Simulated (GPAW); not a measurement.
**CaO2 (I4/mmm): G0W0 with GPAW, start to end**

Aim: the G0W0 gap of CaO2 (I4/mmm) on LDA, step by step.

Method: LDA and many-body steps on it, plane waves, in GPAW 26.7.0.

## Step 1: Set-up

The structure is tetragonal, space group I4/mmm (No. 139). Conventional cell: a = 3.280 Å, b = 3.280 Å, c = 6.715 Å, α = 90.00°, β = 90.00°, γ = 90.00°. Ca has 10 O at 2.44 to 2.61 Å nearest. Nearest to O lie 1 O at 1.50 Å and 5 Ca at 2.44 to 2.61 Å. Farther neighbours and most contacts between anions are not listed.

The cell and positions are those that the Materials Project relaxed with its own functionals (PBE, PBE+U or r2SCAN), kept fixed.

## Step 2: Ground state

This step: GPAW 26.7.0; DFT, LDA, plane waves, PAW.

The ground-state density comes first.

File run.py:

```python
import json
import numpy as np
from gpaw.mpi import world
from ase import Atoms
from gpaw import GPAW, PW, FermiDirac

atoms = Atoms(['Ca', 'O', 'O'],
    cell=[[-1.6401221511, 1.6401221511, 3.3575684600],
      [1.6401221511, -1.6401221511, 3.3575684600],
      [1.6401221511, 1.6401221511, -3.3575684600]],
    scaled_positions=[[0.5000000000, 0.5000000000, 0.0000000000],
      [0.8879509800, 0.8879509800, 0.0000000000],
      [0.1120490200, 0.1120490200, 0.0000000000]],
    pbc=(True, True, True))
calc = GPAW(mode=PW(600),
    xc='LDA',
    kpts={'size': (10, 10, 10), 'gamma': True},
    occupations=FermiDirac(0.001),
    nbands=-7,
    convergence={'density': 1e-6, 'bands': -3},
    maxiter=100,
    txt='gs.txt')
atoms.calc = calc
res = {'energy': atoms.get_potential_energy()}
kpts = calc.get_ibz_k_points()
res['kpts'] = kpts
res['eigenvalues'] = [calc.get_eigenvalues(kpt=k) for k in range(len(kpts))]
res['n_electrons'] = calc.get_number_of_electrons()
calc.write('gs.gpw')

if world.rank == 0:
    with open('result.json', 'w') as f:
        json.dump(res, f, default=lambda x: x.tolist())
```

The run is started by

```
$ mpirun -n 4 gpaw python run.py
```

The log of the run:

```text
__  _  _
 | _ |_)|_||  |
 |__||  | ||/\| - 26.7.0

Input parameters:
  mode=PW(ecut=600.0),
  convergence={'density': 1e-06, 'bands': -3},
  kpts=MonkhorstPack(size=(10, 10, 10), gamma=True),
  maxiter=100,
  nbands=-7,
  occupations=Occupations(name='fermi-dirac', width=0.001, fixmagmom=False),
  xc=XC(name='LDA')
  [... matrices ...]
Diagonalizing LCAO Hamiltonian
Converting LCAO to pw mode

       O

       Ca

       O

Atoms  # Å, Bohr magnetons
|   | symbol |         x |        y |        z |    initial magnetic moments |
| 0 |     Ca |  0.000000 | 0.000000 | 3.357568 | ( 0.0000,  0.0000,  0.0000) |
| 1 |      O | -0.000000 | 0.000000 | 5.962712 | ( 0.0000,  0.0000,  0.0000) |
| 2 |      O | -0.000000 | 0.000000 | 0.752425 | ( 0.0000,  0.0000,  0.0000) |

Unit cell  # Å
| periodic |         x |         y |         z |  lengths |     angles |
|      yes | -1.640122 |  1.640122 |  3.357568 | 4.080841 | 132.604999 |
|      yes |  1.640122 | -1.640122 |  3.357568 | 4.080841 | 132.604999 |
|      yes |  1.640122 |  1.640122 | -3.357568 | 4.080841 |  69.275159 |

Number of symmetries: 16
Symmetry operations  # r_c * U_cc + t_c -> r_c
|    | kind |            matrix            |
|  0 |  σ   |  1, 1, 1,  0, 0,-1,  0,-1, 0 |
|  1 |  C4  |  1, 1, 1,  0, 0,-1, -1, 0, 0 |
|  2 |  E   |  1, 0, 0,  0, 1, 0,  0, 0, 1 |
|  3 |  σ   |  1, 0, 0,  0, 1, 0, -1,-1,-1 |
|  4 |  σ   |  0, 1, 0,  1, 0, 0,  0, 0, 1 |
|  5 |  C2  |  0, 1, 0,  1, 0, 0, -1,-1,-1 |
|  6 |  C2  |  0, 0, 1, -1,-1,-1,  1, 0, 0 |
|  7 |  S4  |  0, 0, 1, -1,-1,-1,  0, 1, 0 |
|  8 |  C4  |  0, 0,-1,  1, 1, 1,  0,-1, 0 |
|  9 |  σ   |  0, 0,-1,  1, 1, 1, -1, 0, 0 |
| 10 |  σ   |  0,-1, 0, -1, 0, 0,  1, 1, 1 |
| 11 |  C2  |  0,-1, 0, -1, 0, 0,  0, 0,-1 |
| 12 |  C2  | -1, 0, 0,  0,-1, 0,  1, 1, 1 |
| 13 |  i   | -1, 0, 0,  0,-1, 0,  0, 0,-1 |
| 14 |  S4  | -1,-1,-1,  0, 0, 1,  1, 0, 0 |
| 15 |  C2  | -1,-1,-1,  0, 0, 1,  0, 1, 0 |

BZ-sampling:
  Number of BZ points: 1000
  Number of IBZ points: 102

  Monkhorst-Pack size: [10, 10, 10]
  Monkhorst-Pack shift: [0.05, 0.05, 0.05]

K-points  # in reciprocal-cell coordinates
|     |                                coordinates |     weight |
|   0 | (  0.00000000,   0.00000000,   0.00000000) | 0.00100000 |
|   1 | (  0.10000000,  -0.10000000,   0.00000000) | 0.00400000 |
|   2 | (  0.10000000,  -0.10000000,   0.10000000) | 0.00400000 |
|   3 | (  0.10000000,   0.00000000,   0.00000000) | 0.00800000 |
|   4 | (  0.10000000,   0.10000000,  -0.10000000) | 0.00200000 |
|   5 | (  0.20000000,  -0.20000000,   0.00000000) | 0.00400000 |
|   6 | (  0.20000000,  -0.20000000,   0.10000000) | 0.00800000 |
|   7 | (  0.20000000,  -0.20000000,   0.20000000) | 0.00400000 |
|   8 | (  0.20000000,  -0.10000000,   0.00000000) | 0.01600000 |
|   9 | (  0.20000000,  -0.10000000,   0.10000000) | 0.00800000 |
| ... |                                            |            |
| 101 | (  0.50000000,   0.50000000,   0.50000000) | 0.00100000 |

Plane wave coefficients: 1234
Cutoff: 600.0 eV

Spin-components: 1 (collinear spins)
Bands:           18
Projectors:      15
Spin-degeneracy: 2
Datatype:        complex128

  Storage: CPU
  Wave functions: 35_280_576 bytes (8_820_144 per core)
  Projectors: 43_120_704 bytes (10_780_176 per core)
  [... matrices ...]
Parallelization:
  kpt:    4
  domain: 1
  band:   1

Density:
  Valence electrons: 22.0
  Components: 1
  Grid points: [24 24 24]
  Charge: 0.0  # |e|

Potential:
  Grid points: [24 24 24]

species:
  Ca:
    name:    Calcium
    Z:       20.0
    valence: 10
    core:    10
    charge:  0.0  # [|e|]
    compensation charges:
      type: gauss
      rc: 0.37  # [Å]
      lmax: 2
    cutoffs:
      filter: 2.10  # [Å]
      core: 1.17  # [Å]
    projectors
    | kind |    occ | energy [eV] | rcut [Å] |
    |   3s |  2.000 |     -46.826 |    1.175 |
    |   4s |  2.000 |      -3.864 |    1.175 |
    |   3p |  6.000 |     -27.986 |    1.154 |
    |    p |        |      -0.774 |    1.154 |
    |    d |        |       0.000 |    0.937 |

    Using partial waves for Ca as LCAO basis

  O:
    name:    Oxygen
    Z:       8.0
    valence: 6
    core:    2
    charge:  0.0  # [|e|]
    compensation charges:
      type: gauss
      rc: 0.21  # [Å]
      lmax: 2
    cutoffs:
      filter: 1.17  # [Å]
      core: 0.83  # [Å]
    projectors
    | kind |    occ | energy [eV] | rcut [Å] |
    |   2s |  2.000 |     -23.752 |    0.688 |
    |   2p |  4.000 |      -9.195 |    0.598 |
    |    s |        |       3.459 |    0.688 |
    |    p |        |      18.016 |    0.598 |
    |    d |        |       0.000 |    0.619 |

    Using partial waves for O as LCAO basis

Reference energy: -22522.228991  # eV

eigensolver:
  PPCG
  Converge bands: -3
  niter=2

density mixing:
  MSR1-Mixer
  Pratt-step length: 0.05
  Maximum mixing coefficient: 0.75
  Old densities: 10
  SVD Regularization: 0.005
  Good broyden scale: 1.0
  Trust region scale: 1.0
  Backstep threshold: 4.0
  History deletion threshold: 6.0
  Fourier metric: weight=20.0, sigma=0.015

occupation numbers:
  Fermi-Dirac:
    width: 0.0010  # eV

poisson solver:
  ecut: 4800.0  # eV

xc functional:
  name: None

Initialization done in: 1.603 s

convergence criteria:
- Maximum integral of absolute [dens]ity change: 1e-06 electrons / valence electron
- Maximum [total energy] change in last 3 cyles: 0.0005 eV / valence electron
- Maximum integral of absolute [eigenst]ate change: 4e-08 eV^2 / valence electron
maximum number of iterations: 100

SCF iterations
|iter     |     time |      energy | eigst |  dens |
|iter:   1|  |  -20.901179 | +2.34 |       |
|iter:   2|  |  -20.750705 | +0.67 | -1.03 |
|iter:   3|  |  -20.055924 | -0.50 | -1.07 |
|iter:   4|  |  -20.013076 | -1.74 | -1.60 |
|iter:   5|  |  -20.010430 | -2.15 | -2.15 |
|iter:   6|  |  -20.010419c| -3.22 | -2.98 |
|iter:   7|  |  -20.010420c| -3.48 | -3.76 |
|iter:   8|  |  -20.010420c| -5.15 | -4.39 |
|iter:   9|  |  -20.010420c| -6.59 | -4.97 |
|iter:  10|  |  -20.010420c| -7.63c| -6.34c|

Converged in 10 steps
SCF loop duration: 12.842 s (1.284 s/step)
Energy contributions relative to reference atoms: (reference = -22522.228991)
  [... matrices ...]
Energy contributions:
  Kinetic:          15.193608
  Coulomb:         -12.577192
  Zero:             -0.364546
  External:          0.000000
  Xc:              -22.262289
  Entropy:          -0.000000
  Spinorbit:         0.000000
  ----------------------------
  Free energy:     -20.010420
  Extrapolated:    -20.010420

dipole moment: (-14.643471, -14.643471, 29.977316)  # |e|*Ang

Fermi level: 5.723
Eigenvalues  # (at kpt = [0.000, 0.000, 0.000])
| band index |      eig [eV] | occ [0-2] |
|          0 |       -33.516 |     2.000 |
|        ... |               |           |
|          3 |       -14.664 |     2.000 |
|          4 |       -14.664 |     2.000 |
|          5 |        -8.951 |     2.000 |
|          6 |        -1.782 |     2.000 |
|          7 |         1.605 |     2.000 |
|          8 |         1.605 |     2.000 |
|          9 |         3.869 |     2.000 |
|         10 |         3.869 |     2.000 |
|         11 |         8.555 |     0.000 |
|         12 |         9.425 |     0.000 |
|         13 |        10.506 |     0.000 |
|         14 |        11.784 |     0.000 |
|         15 |        11.895 |     0.000 |
|         16 |        12.911 |     0.000 |
|         17 |        12.911 |     0.000 |

Gap: 2.747 eV
Transition (v -> c):
  (s=0, k=37, n=10, [0.40, -0.40, 0.40]) -> (s=0, k=30, n=11, [0.30, 0.30, -0.30])
Direct/indirect transitions are different
Direct gap: 2.903 eV
Transition at: (s=0, k=66, n=10, [0.40, 0.40, -0.40])
# Writing to gs.gpw (mode='')
  [... matrices ...]
```

Elapsed: 16 s, on 4 MPI ranks of Arm Neoverse V1, shared host; peak memory 0.67 GiB; 65 s of CPU time.

This step gave:

```
total energy               : -20.01 eV
gap                        : 2.747 eV
k of the valence top       : 0.4, -0.4, 0.4
k of the conduction bottom : 0.3, 0.3, -0.3
least direct gap           : 2.903 eV
```

The gap is indirect, with the least direct gap 0.16 eV higher.

## Step 3: Bands along the symmetry lines

Levels along a band path, at the cheap level, show where the edges lie and whether the meshes to come will hold them.

File run.py:

```python
import json
import numpy as np
from gpaw.mpi import world
from gpaw import GPAW

path = [[0.000000, 0.000000, 0.000000],
    [0.000000, 0.000000, 0.062500],
    [0.000000, 0.000000, 0.125000],
    [0.000000, 0.000000, 0.187500],
    [0.000000, 0.000000, 0.250000],
    [0.000000, 0.000000, 0.312500],
    [0.000000, 0.000000, 0.375000],
    [0.000000, 0.000000, 0.437500],
    [0.000000, 0.000000, 0.500000],
    [0.031250, 0.031250, 0.468750],
    [0.062500, 0.062500, 0.437500],
    [0.093750, 0.093750, 0.406250],
    [0.125000, 0.125000, 0.375000],
    [0.156250, 0.156250, 0.343750],
    [0.187500, 0.187500, 0.312500],
    [0.218750, 0.218750, 0.281250],
    [0.250000, 0.250000, 0.250000],
    [0.218750, 0.281250, 0.218750],
    [0.187500, 0.312500, 0.187500],
    [0.156250, 0.343750, 0.156250],
    [0.125000, 0.375000, 0.125000],
    [0.093750, 0.406250, 0.093750],
    [0.062500, 0.437500, 0.062500],
    [0.031250, 0.468750, 0.031250],
    [0.000000, 0.500000, 0.000000],
    [0.000000, 0.437500, 0.000000],
    [0.000000, 0.375000, 0.000000],
    [0.000000, 0.312500, 0.000000],
    [0.000000, 0.250000, 0.000000],
    [0.000000, 0.187500, 0.000000],
    [0.000000, 0.125000, 0.000000],
    [0.000000, 0.062500, 0.000000],
    [0.000000, 0.000000, 0.000000],
    [0.062500, 0.062500, -0.062500],
    [0.125000, 0.125000, -0.125000],
    [0.187500, 0.187500, -0.187500],
    [0.250000, 0.250000, -0.250000],
    [0.312500, 0.312500, -0.312500],
    [0.375000, 0.375000, -0.375000],
    [0.437500, 0.437500, -0.437500],
    [0.500000, 0.500000, -0.500000],
    [0.476207, 0.523793, -0.476207],
    [0.452414, 0.547586, -0.452414],
    [0.428620, 0.571380, -0.428620],
    [0.404827, 0.595173, -0.404827],
    [0.381034, 0.618966, -0.381034],
    [0.357241, 0.642759, -0.357241],
    [0.333448, 0.666552, -0.333448],
    [0.309654, 0.690346, -0.309654],
    [-0.309654, 0.309654, 0.309654],
    [-0.270948, 0.270948, 0.270948],
    [-0.232241, 0.232241, 0.232241],
    [-0.193534, 0.193534, 0.193534],
    [-0.154827, 0.154827, 0.154827],
    [-0.116120, 0.116120, 0.116120],
    [-0.077414, 0.077414, 0.077414],
    [-0.038707, 0.038707, 0.038707],
    [0.000000, 0.000000, 0.000000],
    [0.000000, 0.000000, 0.500000],
    [-0.014914, 0.014914, 0.500000],
    [-0.029827, 0.029827, 0.500000],
    [-0.044741, 0.044741, 0.500000],
    [-0.059654, 0.059654, 0.500000],
    [-0.074568, 0.074568, 0.500000],
    [-0.089482, 0.089482, 0.500000],
    [-0.104395, 0.104395, 0.500000],
    [-0.119309, 0.119309, 0.500000],
    [0.500000, 0.500000, -0.119309],
    [0.500000, 0.500000, -0.166895],
    [0.500000, 0.500000, -0.214482],
    [0.500000, 0.500000, -0.262068],
    [0.500000, 0.500000, -0.309654],
    [0.500000, 0.500000, -0.357241],
    [0.500000, 0.500000, -0.404827],
    [0.500000, 0.500000, -0.452414],
    [0.500000, 0.500000, -0.500000]]
calc = GPAW('gs.gpw').fixed_density(kpts=path,
    symmetry='off',
    nbands=21,
    convergence={'bands': 17},
    txt='bands.txt')
res = {}
kpts = calc.get_ibz_k_points()
res['kpts'] = kpts
res['eigenvalues'] = [calc.get_eigenvalues(kpt=k) for k in range(len(kpts))]
res['n_electrons'] = calc.get_number_of_electrons()

if world.rank == 0:
    with open('result.json', 'w') as f:
        json.dump(res, f, default=lambda x: x.tolist())
```

The run is started by

```
$ mpirun -n 4 gpaw python run.py
```

The log of the run:

```text
Diagonalizing LCAO Hamiltonian
Converting LCAO to pw mode
convergence criteria:
- Maximum integral of absolute [eigenst]ate change: 4e-08 eV^2 / valence electron
maximum number of iterations: 100

SCF iterations
|iter     |     time |      energy | eigst |  dens |
|iter:   1|  |             | +2.59 |       |
|iter:   2|  |             | +1.05 |       |
|iter:   3|  |             | -0.33 |       |
|iter:   4|  |             | -1.78 |       |
|iter:   5|  |             | -3.68 |       |
|iter:   6|  |             | -5.13 |       |
|iter:   7|  |             | -6.84 |       |
|iter:   8|  |             | -8.02c|       |
SCF steps: 8
  __  _  _
 | _ |_)|_||  |
 |__||  | ||/\| - 26.7.0

Input parameters:
  mode=PW(ecut=600.0),
  convergence={'bands': 17},
  gpts=array([24, 24, 24]),
  kpts=KPoints(kpts=array([[ 0.      ,  0.      ,  0.      ],
         [ 0.      ,  0.      ,  0.0625  ],
         [ 0.      ,  0.      ,  0.125   ],
         [ 0.      ,  0.      ,  0.1875  ],
[...]
[ 0.476207,  0.523793, -0.476207],
         [ 0.452414,  0.547586, -0.452414],
[...]
[ 0.404827,  0.595173, -0.404827],
         [ 0.381034,  0.618966, -0.381034],
         [ 0.357241,  0.642759, -0.357241],
         [ 0.333448,  0.666552, -0.333448],
         [ 0.309654,  0.690346, -0.309654],
         [-0.309654,  0.309654,  0.309654],
         [-0.270948,  0.270948,  0.270948],
         [-0.232241,  0.232241,  0.232241],
         [-0.193534,  0.193534,  0.193534],
         [-0.154827,  0.154827,  0.154827],
         [-0.11612 ,  0.11612 ,  0.11612 ],
         [-0.077414,  0.077414,  0.077414],
         [-0.038707,  0.038707,  0.038707],
         [ 0.      ,  0.      ,  0.      ],
         [ 0.      ,  0.      ,  0.5     ],
         [-0.014914,  0.014914,  0.5     ],
         [-0.029827,  0.029827,  0.5     ],
         [-0.044741,  0.044741,  0.5     ],
[...]
[-0.104395,  0.104395,  0.5     ],
         [-0.119309,  0.119309,  0.5     ],
         [ 0.5     ,  0.5     , -0.119309],
         [ 0.5     ,  0.5     , -0.166895],
         [ 0.5     ,  0.5     , -0.214482],
[...]
[ 0.5     ,  0.5     , -0.404827],
         [ 0.5     ,  0.5     , -0.452414],
         [ 0.5     ,  0.5     , -0.5     ]])),
  maxiter=100,
  nbands=21,
  occupations=Occupations(name='fermi-dirac', width=0.001, fixmagmom=False),
  parallel={},
  symmetry=Symmetry(point_group=False, time_reversal=False),
  xc=XC(name='LDA')
```

The job ended after 12 s (4 MPI ranks; peak memory 0.71 GiB; 46 s of CPU time).

Numbers from this step:

```yaml
gap: 2.730 eV
k_of_the_valence_top: 0.4048, 0.5952, -0.4048
k_of_the_conduction_bottom: 0.3125, 0.3125, -0.3125
least_direct_gap: 2.912 eV
```

The gap is 2.730 eV, −0.017 eV from the run before at this level.

Electronic bands along the path, in eV, zero at the top of the highest filled band:

| point | band 8 | band 9 | band 10 | band 11 | band 12 | band 13 | band 14 | band 15 |
| --- | --- | --- | --- | --- | --- | --- | --- | --- |
| Γ | -3.43 | -3.43 | -1.17 | -1.17 | 3.52 | 4.39 | 5.47 | 6.75 |
| halfway | -4.72 | -3.77 | -2.02 | -0.47 | 4.21 | 5.90 | 6.59 | 6.73 |
| X | -4.76 | -3.89 | -2.74 | -0.70 | 3.92 | 7.03 | 7.31 | 7.53 |
| halfway | -4.69 | -4.13 | -2.34 | -0.96 | 3.51 | 7.03 | 7.50 | 7.51 |
| P | -4.47 | -4.47 | -1.60 | -1.60 | 3.17 | 7.03 | 7.47 | 7.47 |
| halfway | -4.93 | -4.41 | -1.30 | -1.03 | 3.08 | 6.59 | 7.13 | 7.17 |
| N | -5.43 | -4.44 | -0.94 | -0.24 | 2.97 | 5.61 | 6.35 | 6.82 |
| halfway | -4.45 | -3.97 | -1.14 | -0.73 | 3.65 | 4.74 | 6.56 | 6.99 |
| Γ | -3.43 | -3.43 | -1.17 | -1.17 | 3.52 | 4.39 | 5.47 | 6.75 |
| halfway | -3.71 | -3.71 | -0.55 | -0.55 | 2.89 | 3.19 | 5.79 | 6.94 |
| M | -3.90 | -3.90 | -0.02 | -0.02 | 2.91 | 2.92 | 6.06 | 7.02 |
| halfway | -4.35 | -4.10 | -0.33 | 0.00 | 3.19 | 3.81 | 6.48 | 6.75 |
| S | -4.82 | -4.41 | -0.91 | -0.08 | 3.71 | 5.70 | 5.86 | 6.69 |
| jump to S0 | -4.82 | -4.41 | -0.91 | -0.08 | 3.71 | 5.70 | 5.86 | 6.69 |
| halfway | -4.61 | -4.09 | -1.34 | -0.72 | 4.21 | 5.32 | 6.55 | 6.74 |
| Γ | -3.43 | -3.43 | -1.17 | -1.17 | 3.52 | 4.39 | 5.47 | 6.75 |
| jump to X | -4.76 | -3.89 | -2.74 | -0.70 | 3.92 | 7.03 | 7.31 | 7.53 |
| halfway | -4.74 | -3.99 | -2.61 | -0.68 | 3.90 | 7.11 | 7.29 | 7.41 |
| R | -4.69 | -4.25 | -2.26 | -0.61 | 3.83 | 7.08 | 7.17 | 7.33 |
| jump to G | -4.69 | -4.25 | -2.26 | -0.61 | 3.83 | 7.08 | 7.17 | 7.33 |
| halfway | -4.50 | -4.30 | -0.59 | -0.23 | 3.39 | 4.60 | 6.37 | 6.66 |
| M | -3.90 | -3.90 | -0.02 | -0.02 | 2.91 | 2.92 | 6.06 | 7.02 |

The electronic bands as a text plot (rows in eV, shown from -8.0 to 6.8 only; labels by their first letter):

```
    6.5 |++++++          ++++   + ++        +++++  +++++  ++++++
    5.9 | ++ +            ++++++ ++   ++++++  +++++  ++    +    +
    5.3 |+  +                  +   +++        +    +   +    +
    4.7 |++                     +  +                + ++     +
    4.1 |  ++++++++              ++ +       ++  ++++++  +++   +
    3.4 |++        +++++      +++ +++++    +++++      ++   +++++
    2.8 |               ++++++         +++++                   ++
    2.2 |
    1.6 |
    1.0 |
    0.3 |
   -0.3 |    ****         ******       ************       *******
   -0.9 |****    ****    **************       ***  *******  **
   -1.5 | ***        ****                        *****     *
   -2.1 |    **     *                                    **
   -2.7 |      *****                                    *
   -3.4 |***                     ******              ***
   -4.0 |  **********          ***     *******    ****  **    ***
   -4.6 |   *********************           ********    *******
   -5.2 |           ***********        *******  **        *******
   -5.8 |      *****     *******      *       ***       **
   -6.5 |  ****                 **  **           *****
   -7.1 |**                       **                  **
   -7.7 |
         Γ        X  P      N      Γ      M   S|S     Γ|R|G     M
```

## Step 4: Empty states on the mesh, 4×4×4 mesh, 131 bands

The sums over transitions need many empty states on a uniform mesh; this step solves for them.

File run.py:

```python
import json
import numpy as np
from gpaw.mpi import world
from gpaw import GPAW

calc = GPAW('gs.gpw').fixed_density(kpts={'size': (4, 4, 4), 'gamma': True},
    parallel={'domain': 1, 'band': 1},
    txt='nscf.txt')
calc.diagonalize_full_hamiltonian(nbands=131)
calc.write('full.gpw', mode='all')
res = {}
kpts = calc.get_ibz_k_points()
res['kpts'] = kpts
res['eigenvalues'] = [calc.get_eigenvalues(kpt=k) for k in range(len(kpts))]
res['n_electrons'] = calc.get_number_of_electrons()

if world.rank == 0:
    with open('result.json', 'w') as f:
        json.dump(res, f, default=lambda x: x.tolist())
```

The run is started by

```
$ mpirun -n 4 gpaw python run.py
```

The log of the run:

```text
Diagonalizing LCAO Hamiltonian
Converting LCAO to pw mode
convergence criteria:
- Maximum integral of absolute [eigenst]ate change: 4e-08 eV^2 / valence electron
maximum number of iterations: 100

SCF iterations
|iter     |     time |      energy | eigst |  dens |
|iter:   1|  |             | +2.21 |       |
|iter:   2|  |             | +0.80 |       |
|iter:   3|  |             | -0.55 |       |
[...]
|iter:   8|  |             | -5.73 |       |
|iter:   9|  |             | -6.71 |       |
|iter:  10|  |             | -7.47c|       |
SCF steps: 10
  __  _  _
 | _ |_)|_||  |
 |__||  | ||/\| - 26.7.0

Input parameters:
  mode=PW(ecut=600.0),
  convergence={'density': 1e-06, 'bands': -3},
  gpts=array([24, 24, 24]),
  kpts=MonkhorstPack(size=(4, 4, 4), gamma=True),
  maxiter=100,
  nbands=18,
  occupations=Occupations(name='fermi-dirac', width=0.001, fixmagmom=False),
  parallel={'domain': 1, 'band': 1},
  xc=XC(name='LDA')
Matrix size: 1209x1209
# Writing to full.gpw (mode='all')
  [... matrices ...]

timing:  # [seconds]
  Total: 10.148  # ━━━━━━━━━━━━━━━━━━━━━━━━━━━━━━━━━━━━━━━━━━━━━━━━━━━━━━━━━━
```

Run time: 15 s. Hardware: 4 MPI ranks; peak memory 1.1 GiB.

Numbers from this step:

```yaml
gap: 2.908 eV
k_of_the_valence_top: 0.5, 0.5, 0.5
k_of_the_conduction_bottom: 0.25, 0.25, -0.25
least_direct_gap: 2.927 eV
k_points_computed: 13
lowest_point_of_the_top_converged_band_above_the_valence_top: 116.2992 eV
```

On this mesh the gap is 2.908 eV. The earlier step found 2.747 eV, so this mesh misses an edge.

(Part 1 of 2 ends here.)

[Paths, hosts, dates, memory and timing lines, banners, echoed tables and standing remarks are left out of the program output.]

[Logs are printed without paths, hosts, clocks, repeated set-up lines and the standing remarks that a program may print on its own settings, such as how far it seeks lower states.]

[Runs of the session that timed out or met a known fault of the program may be left out.]

[Hosts, paths, dates, database ids (printed as entryN), source tags and the programs' standing remarks are cut or masked in the printed files.]
